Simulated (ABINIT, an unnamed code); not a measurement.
# A GW chain in ABINIT: BAs (P6_3mc), part 3 of 3

Aim: the G0W0 gap of BAs (P6_3mc) on LDA, step by step.

ABINIT 10.8.3; LDA and many-body steps on it, plane waves. Known limits of the many-body steps: not at the basis limit; no spin-orbit coupling; coarse k mesh.

So far. Step 3 (Bands along the symmetry lines): The gap is 1.102 eV, as in the run before at this level. Step 4 (Empty states on the mesh, 3×3×2 mesh, 210 bands): On this mesh the gap is 1.377 eV. The earlier step found 1.102 eV, so this mesh misses an edge.

## 5. Screening, 3×3×2 mesh, 192 bands, screening to 217.7 eV

The RPA dielectric matrix is built and inverted for each q.

This step: RPA screening on LDA, plane waves, norm-conserving pseudopotentials.

File run.abi:

```
acell 3*1.0 Angstrom
rprim 
  3.390934005812 -0.000000000003 0.000000000000
  -1.695467002904 2.936634991591 0.000000000000
  0.000000000000 0.000000000000 5.609546000000
ntypat 2
znucl 5 33
natom 4
typat 1 1 2 2
xred 
  0.333333333333 0.666666666667 0.374676000000
  0.666666666667 0.333333333333 0.874676000000
  0.333333333333 0.666666666667 0.000323000000
  0.666666666667 0.333333333333 0.500323000000
pp_dirpath "pseudos"
pseudos "B.upf, As.upf"
ecut 44
ngkpt 3 3 2
nshiftk 1
shiftk 0 0 0
kptopt 1
chksymbreak 0
istwfk *1
occopt 1
irdwfk 1
optdriver 3
nband 192
ecuteps 8
inclvkb 2
awtr 1
symchi 1
indata_prefix "in"
outdata_prefix "out"
tmpdata_prefix "tmp"
```

On the command line:

```sh
$ OMP_NUM_THREADS=1 mpirun -n 4 abinit run.abi > log
```

Numbers of over 12 decimals in the logs are rounded to 6 here.

The program printed:

```text
.Version 10.8.3 of ABINIT. v10.8.2 released Aug 2026.

 Symmetries : space group P6_3 m c (#186); Bravais hP (primitive hexag.)
[... echo of the input left out ...]
== DATASET  1 ==================================================================
-   mpi_nproc: 4, omp_nthreads: 1 (-1 if OMP is not activated)

--- !DatasetInfo
iteration_state: {dtset: 1, }
dimensions: {natom: 4, nkpt: 6, mband: 192, nsppol: 1, nspinor: 1, nspden: 1, mpw: 5275, }
cutoff_energies: {ecut:  44.0, pawecutdg:  -1.0, }
electrons: {nelect:   5.20000000E+01, charge:   0.00000000E+00, occopt:   1.00000000E+00, tsmear:   1.00000000E-02, }

 SCREENING: Calculation of the susceptibility and dielectric matrices

 Based on a program developped by R.W. Godby, V. Olevano, G. Onida, and L. Reining.
 Incorporated in ABINIT by V. Olevano, G.-M. Rignanese, and M. Torrent.
.Using double precision arithmetic ; gwpc =  8

[... cell and pseudopotentials left out ...]
--------------------------------------------------------------------------------

 ==== K-mesh for the wavefunctions ====
 Number of points in the irreducible wedge :     6
[... list of points left out ...]
 Together with 12 symmetry operations and time-reversal symmetry
 yields    18 points in the full Brillouin Zone.

 ==== Q-mesh for the screening function ====
 Number of points in the irreducible wedge :     6
[... list of points left out ...]
 Together with 12 symmetry operations and time-reversal symmetry
 yields    18 points in the full Brillouin Zone.

 setmesh: FFT mesh size selected  =    25x   25x   48
          total number of points  =        30000

 vcoul_init : cutoff-mode = AUXILIARY_FUNCTION
 q-points for optical limit:   1
     1)      0.000010    0.000020    0.000030

- screening: taking advantage of time-reversal symmetry
- Maximum band index for partially occupied states nbvw = 26
- Remaining bands to be divided among processors   nbcw = 166
- Number of bands treated by each node ~41

 Number of electrons calculated from density =   52.0000; Expected =   52.0000
 average of density, n =  0.137946
 r_s =    1.2006
 omega_plasma =   35.8270 [eV]

 calculating chi0 at frequencies [eV] :
  1    0.000000E+00    0.000000E+00
  2    0.000000E+00    3.582700E+01

--------------------------------------------------------------------------------
  q-point number  1        q = ( 0.000000, 0.000000, 0.000000) [r.l.u.]
--------------------------------------------------------------------------------
[... chi0 elements left out ...]
 For q-point:  0.000010 0.000020 0.000030
  dielectric constant =  14.1131
  dielectric constant without local fields =  15.6519

  Average fulfillment of the sum rule on Im[epsilon] for q-point    1 :     49.11  [%]
[... wings left out ...]
  q-point number  2        q = ( 0.333333, 0.000000, 0.000000) [r.l.u.]
--------------------------------------------------------------------------------
[... chi0 elements left out ...]
  Average fulfillment of the sum rule on Im[epsilon] for q-point    2 :     51.46  [%]

 [... 4 further q-points ...]
```

Numbers from this step:

* ε∞ with local fields, on this mesh, along the program's q direction: 14.11
* the same without local fields: 15.65
* plasma frequency: 35.83 eV
* plane waves in the screening matrix: 391

Local fields lower ε∞ by 10 %. On a Γ-centred mesh this coarse the value itself is usually too large, while a short band sum pulls it down.

## 6. Self-energy, 3×3×2 mesh, 192 bands, screening to 217.7 eV

The self-energy is evaluated for the states that the input lists, and the levels follow from it, in one-shot runs by the linearised quasiparticle equation.

This step: G0W0 on LDA, plane waves, norm-conserving pseudopotentials.

run.abi: that of step 5 with these lines changed.

```diff
@@ -25,8 +25,17 @@
 irdwfk 1
-optdriver 3
+optdriver 4
 nband 192
+gwcalctyp 0
+ecutsigx 44
+symsigma 1
+nkptgw 2
+kptgw 
+  0.0000000000 0.0000000000 0.0000000000
+  0.3333333333 0.3333333333 0.0000000000
+bdgw 
+  25 29
+  24 29
 ecuteps 8
-inclvkb 2
-awtr 1
-symchi 1
+irdscr 1
+ppmodel 1
 indata_prefix "in"
```

The program printed:

```text
.Version 10.8.3 of ABINIT. v10.8.2 released Aug 2026.

 Symmetries : space group P6_3 m c (#186); Bravais hP (primitive hexag.)
[... echo of the input left out ...]
== DATASET  1 ==================================================================
-   mpi_nproc: 4, omp_nthreads: 1 (-1 if OMP is not activated)

--- !DatasetInfo
iteration_state: {dtset: 1, }
dimensions: {natom: 4, nkpt: 6, mband: 192, nsppol: 1, nspinor: 1, nspden: 1, mpw: 5275, }
cutoff_energies: {ecut:  44.0, pawecutdg:  -1.0, }
electrons: {nelect:   5.20000000E+01, charge:   0.00000000E+00, occopt:   1.00000000E+00, tsmear:   1.00000000E-02, }

 SIGMA: Calculation of the GW corrections

 Based on a program developped by R.W. Godby, V. Olevano, G. Onida, and L. Reining.
 Incorporated in ABINIT by V. Olevano, G.-M. Rignanese, and M. Torrent.
.Using double precision arithmetic ; gwpc =  8

[... cell and pseudopotentials left out ...]
--------------------------------------------------------------------------------

 ==== K-mesh for the wavefunctions ====
 Number of points in the irreducible wedge :     6
[... list of points left out ...]
 Together with 12 symmetry operations and time-reversal symmetry
 yields    18 points in the full Brillouin Zone.

 ==== Q-mesh for screening function ====
 Number of points in the irreducible wedge :     6
[... list of points left out ...]
 Together with 12 symmetry operations and time-reversal symmetry
 yields    18 points in the full Brillouin Zone.

 vcoul_init : cutoff-mode = AUXILIARY_FUNCTION
 q-points for optical limit:   1
     1)      0.000010    0.000020    0.000030
 setmesh: FFT mesh size selected  =    36x   36x   64
          total number of points  =        82944

 Number of electrons calculated from density =   52.0000; Expected =   52.0000
 average of density, n =  0.137946
 r_s =    1.2006
 omega_plasma =   35.8270 [eV]

 === KS Band Gaps ===
  >>>> For spin  1
   Minimum direct gap =   2.0288 [eV], located at k-point      :   0.0000  0.0000  0.0000
   Fundamental gap    =   1.3774 [eV], Top of valence bands at :   0.0000  0.0000  0.0000
                                       Bottom of conduction at :   0.3333  0.3333  0.0000
 SIGMA fundamental parameters:
 PLASMON POLE MODEL  1
 number of plane-waves for SigmaX                 5275
 number of plane-waves for SigmaC and W            391
 number of plane-waves for wavefunctions          5275
 number of bands                                   192
 number of independent spin polarizations            1
 number of spinorial components                      1
 number of k-points in IBZ                           6
 number of q-points in IBZ                           6
 number of symmetry operations                      12
 number of k-points in BZ                           18
 number of q-points in BZ                           18
 number of frequencies for dSigma/dE                 9
 frequency step for dSigma/dE [eV]                0.25
 number of omega for Sigma on real axis              0
 max omega for Sigma on real axis  [eV]           0.00
 zcut for avoiding poles [eV]                     0.10

 EPSILON^-1 parameters (SCR file):
 dimension of the eps^-1 matrix on file            391
 dimension of the eps^-1 matrix used               391
 number of plane-waves for wavefunctions          5275
 number of bands                                   192
 number of q-points in IBZ                           6
 number of frequencies                               2
 number of real frequencies                          1
 number of imag frequencies                          1

 matrix elements of self-energy operator (all in [eV])

 Perturbative Calculation

--- !SelfEnergy_ee
iteration_state: {dtset: 1, }
kpoint     : [   0.000,    0.000,    0.000, ]
spin       : 1
KS_gap     :    2.029
QP_gap     :    2.713
Delta_QP_KS:    0.685
data: !SigmaeeData |
     Band     E0 <VxcDFT>   SigX SigC(E0)      Z dSigC/dE  Sig(E)    E-E0       E
       25   7.671 -14.446 -15.805   1.084   0.806  -0.241 -14.667  -0.221   7.450
       26   7.671 -14.446 -15.805   1.084   0.806  -0.241 -14.667  -0.221   7.450
       27   9.700 -13.516  -8.127  -4.814   0.807  -0.240 -13.052   0.463  10.164
       28  10.385 -12.997  -7.858  -4.352   0.811  -0.234 -12.359   0.638  11.024
       29  10.385 -12.997  -7.858  -4.352   0.811  -0.234 -12.359   0.638  11.024

--- !SelfEnergy_ee
iteration_state: {dtset: 1, }
kpoint     : [   0.333,    0.333,    0.000, ]
spin       : 1
KS_gap     :    5.814
QP_gap     :    6.574
Delta_QP_KS:    0.761
data: !SigmaeeData |
     Band     E0 <VxcDFT>   SigX SigC(E0)      Z dSigC/dE  Sig(E)    E-E0       E
       24   3.000 -12.834 -15.443   2.129   0.794  -0.259 -13.215  -0.381   2.618
       25   3.000 -12.834 -15.443   2.129   0.794  -0.259 -13.215  -0.381   2.618
       26   3.235 -12.875 -15.439   2.064   0.798  -0.253 -13.274  -0.399   2.836
       27   9.049 -10.480  -5.915  -4.127   0.824  -0.213 -10.118   0.362   9.410
       28  13.592 -13.579  -6.965  -5.792   0.786  -0.273 -12.933   0.646  14.238
       29  13.592 -13.579  -6.965  -5.792   0.786  -0.273 -12.933   0.646  14.238

== END DATASET(S) ==============================================================
================================================================================

 -outvars: echo values of variables after computation  --------
           etotal      0.0000000000E+00
            nband         192
             nkpt           6
          spgroup         186
 [... the other variables as echoed above ...]

 Calculation completed.
```

Hardware: 4 MPI ranks.

This step gave:

```
G0W0 gap on the points computed              : 1.96 eV
starting gap on the mesh                     : 1.377 eV
k of the valence top                         : 0, 0, 0
k of the conduction bottom                   : 0.3333, 0.3333, 0
Z at the valence top                         : 0.806
Z at the conduction bottom                   : 0.824
least direct G0W0 gap on the computed points : 2.714 eV
```

The gap on the mesh goes from 1.38 eV to 1.96 eV, a correction of +0.58 eV. The start differs from the 1.10 eV found before because the two sample other k points.

Limits: finite bands, cutoff and mesh; no spin-orbit coupling; coarse k mesh. v1 is the top filled band, c1 the lowest empty one. Levels before and after the correction, in eV, zero at the valence-band top of each column:

|  | conduction bottom | valence top |
| --- | --- | --- |
| Kohn-Sham | 1.38 | 0.00 |
| G0W0 | 1.96 | 0.00 |

|  | level | energy (eV) |
| --- | --- | --- |
| Kohn-Sham | Γ v2-v1 | 0.000 |
| Kohn-Sham | Γ c1 | 2.029 |
| Kohn-Sham | Γ c2-c3 | 2.714 |
| Kohn-Sham | (0.333 0.333 0) v3-v2 | -4.672 |
| Kohn-Sham | (0.333 0.333 0) v1 | -4.436 |
| Kohn-Sham | (0.333 0.333 0) c1 | 1.377 |
| Kohn-Sham | (0.333 0.333 0) c2-c3 | 5.921 |
| G0W0 | Γ v2-v1 | 0.000 |
| G0W0 | Γ c1 | 2.714 |
| G0W0 | Γ c2-c3 | 3.574 |
| G0W0 | (0.333 0.333 0) v3-v2 | -4.832 |
| G0W0 | (0.333 0.333 0) v1 | -4.614 |
| G0W0 | (0.333 0.333 0) c1 | 1.960 |
| G0W0 | (0.333 0.333 0) c2-c3 | 6.788 |

## 8. Outcome

* LDA gap: 1.10 eV, indirect
* G0W0 gap on the mesh: 1.96 eV
* G0W0 gap over the zone (rigid shift): 1.68 eV
* GW settings: 3×3×2 mesh, 192 bands, screening to 217.7 eV, Godby-Needs plasmon pole
* known limits: not at the basis limit; no spin-orbit coupling; coarse k mesh

In words: G0W0 moves the gap on the mesh from 1.38 eV to 1.96 eV (+0.58 eV), with Z of 0.81 and 0.82 at the edges. The mesh misses the band edges by 0.28 eV in all; a rigid shift gives 1.68 eV for the zone. Local fields lower the RPA ε∞ on this mesh from 15.65 to 14.11; a Γ-centred mesh this coarse tends to raise both, most where the direct gap is narrow, while a short band sum lowers them. Only 2 of the mesh's irreducible points were corrected, so a valley elsewhere could overtake. The dearest step here is «empty states on the mesh». Bands and cutoff are finite, so the gap is not at the basis limit. The miss can reach some tenths of an eV and take either sign; the mesh is an error of its own. In the G0W0 run levels were corrected at 2 k points alone, so a gap called «on the mesh» is the least over those, and an edge elsewhere would be missed. A denser mesh or path gives a starting gap of 1.10 eV: the GW mesh misses a band edge, so its gaps are not the fundamental one. The 3×3×2 mesh is coarse for this cell, which bears on the long-range parts of exchange and screening. The many-body steps are scalar-relativistic: spin-orbit coupling is not in them.

[Paths, hosts, dates, memory and timing lines, banners, echoed tables and standing remarks are left out of the program output.]

[Logs are printed without paths, hosts, clocks, repeated set-up lines and the standing remarks that a program may print on its own settings, such as how far it seeks lower states.]

[Runs of the session that timed out or met a known fault of the program may be left out.]

[Hosts, paths, dates, database ids (printed as entryN), source tags and the programs' standing remarks are cut or masked in the printed files.]

[G0W0 gaps are taken among the corrected bands and points alone; a level outside them can change the order at an edge.]

[Where the unnamed code stands beside ABINIT at settings called matched, ABINIT's density can come from a denser mesh and the files from another edition; pairs whose starting gaps differed by over 0.03 eV were left out, so agreement reads better than it is.]
